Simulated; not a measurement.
Entries from a set of simulations; values are calculated unless marked as measured.

## Bands by layer and vacuum level of monolayer T-ZrS2

The cell holds 3 atoms: 2 S and 1 Zr. Its edges and angles: a = 3.630 Å, b = 3.630 Å, c = 17.916 Å, α = 90.0°, β = 90.0°, γ = 120.0°. It derives from ZrS2. How the cell was made: sheets cut from a layered crystal; 1 sheet; fields of 0 to 0.4 V/Å follow.; then relaxed. Regions: L1, 1 atom (1 S); L2, 1 atom (1 Zr); L3, 1 atom (1 S). Vacuum lies along c.

```yaml
method: DFT, PBEsol, plane-wave PAW, default files, scalar-relativistic
program: unnamed code
settings_of_one_run: cutoff 420 eV, 12×12×1 k-mesh, Fermi-Dirac occupations, smearing width 0.02 eV, photon energies (21.2, 40.8, 1486.7, 5414.7, 9251.7) eV, gaussian fwhm 0.3 eV, lorentzian fwhm at zero 0.05 eV, sample temperature 20 K, light unpolarised, analyser angle 54.7 deg from the beam (unpolarised) or the polarisation (linear), emission gaussian fwhm 0.2 eV, emission angle 30 deg from the normal, DOS method Gaussian, spectral half width 0.1 eV, supercell matrix ([1, 0, 0], [0, 1, 0], [0, 0, 1]), primitive lattice ([3.629999, -0.0, 0.0], [-1.815, 3.143671, 0.0], [0.0, 0.0, 17.91564]) Å, paw, PAW set soft 2
cost: 7 runs, 54 s in all on 4 threads of Arm Neoverse V1, shared host (the runs of this entry)
notes: At 1486.7 eV the valence spectrum has its highest listed peaks within 13 eV at 2.4 eV (mixed, S 3p leading), 3.2 eV (S 3p) and 11.4 eV (S 3s), and the deeper Zr 4p line at 26.8 eV is higher still (without the spin–orbit splitting that a measurement shows). The affinity uses the Kohn–Sham gap, which is too small, so the true affinity is lower and the true ionisation potential usually higher.
ionisation_potential: 6.38 eV
electron_affinity_kohn_sham: 5.33 eV
```

The valence top of monolayer T-ZrS2 lies 6.38 eV below the vacuum and the lowest empty level 5.33 eV. The gap on the path is indirect, from Γ to M.

### Bands by layer and vacuum level of monolayer T-HfS2

The cell holds 3 atoms: 2 S and 1 Hf. Cell: a = 3.640 Å, b = 3.640 Å, c = 17.859 Å, α = 90.0°, β = 90.0°, γ = 120.0°. It derives from HfS2. How the cell was made: sheets cut from a layered crystal; 1 sheet; fields of 0 to 0.4 V/Å follow.; then relaxed. Regions: L1, 1 atom (1 S); L2, 1 atom (1 Hf); L3, 1 atom (1 S). Vacuum lies along c.

```yaml
method: DFT, PBEsol, plane-wave PAW, default files, scalar-relativistic
program: unnamed code
settings_of_one_run: cutoff 420 eV, 12×12×1 k-mesh, Fermi-Dirac occupations, smearing width 0.02 eV, photon energies (21.2, 100, 150, 1486.7, 5414.7) eV, gaussian fwhm 0.2 eV, lorentzian fwhm at zero 0.2 eV, sample temperature 20 K, light unpolarised, analyser angle 90 deg from the beam (unpolarised) or the polarisation (linear), emission gaussian fwhm 0.5 eV, emission angle 30 deg from the normal, DOS method Gaussian, spectral half width 0.1 eV, supercell matrix ([1, 0, 0], [0, 1, 0], [0, 0, 1]), paw, PAW set soft 2
cost: 7 runs, 78 s in all on 4 threads of Arm Neoverse V1, shared host (the runs of this entry)
notes: Spin–orbit coupling is left out, which matters for the heavy atoms here. The affinity uses the Kohn–Sham gap, which is too small, so the true affinity is lower and the true ionisation potential usually higher.
ionisation_potential: 6.39 eV
electron_affinity_kohn_sham: 5.13 eV
```

The valence top of monolayer T-HfS2 lies 6.39 eV below the vacuum and the lowest empty level 5.13 eV. The gap on the path is indirect, from Γ to M.

[Logs are printed without paths, hosts, clocks, repeated set-up lines and the standing remarks that a program may print on its own settings, such as how far it seeks lower states.]

[Hosts, paths, dates, database ids (printed as entryN), source tags and the programs' standing remarks are cut or masked in the printed files.]

[Maps of the electrostatic potential energy from the program leave out the sawtooth potential of an applied field or a dipole correction, so their vacuum need not be flat; work functions include it.]
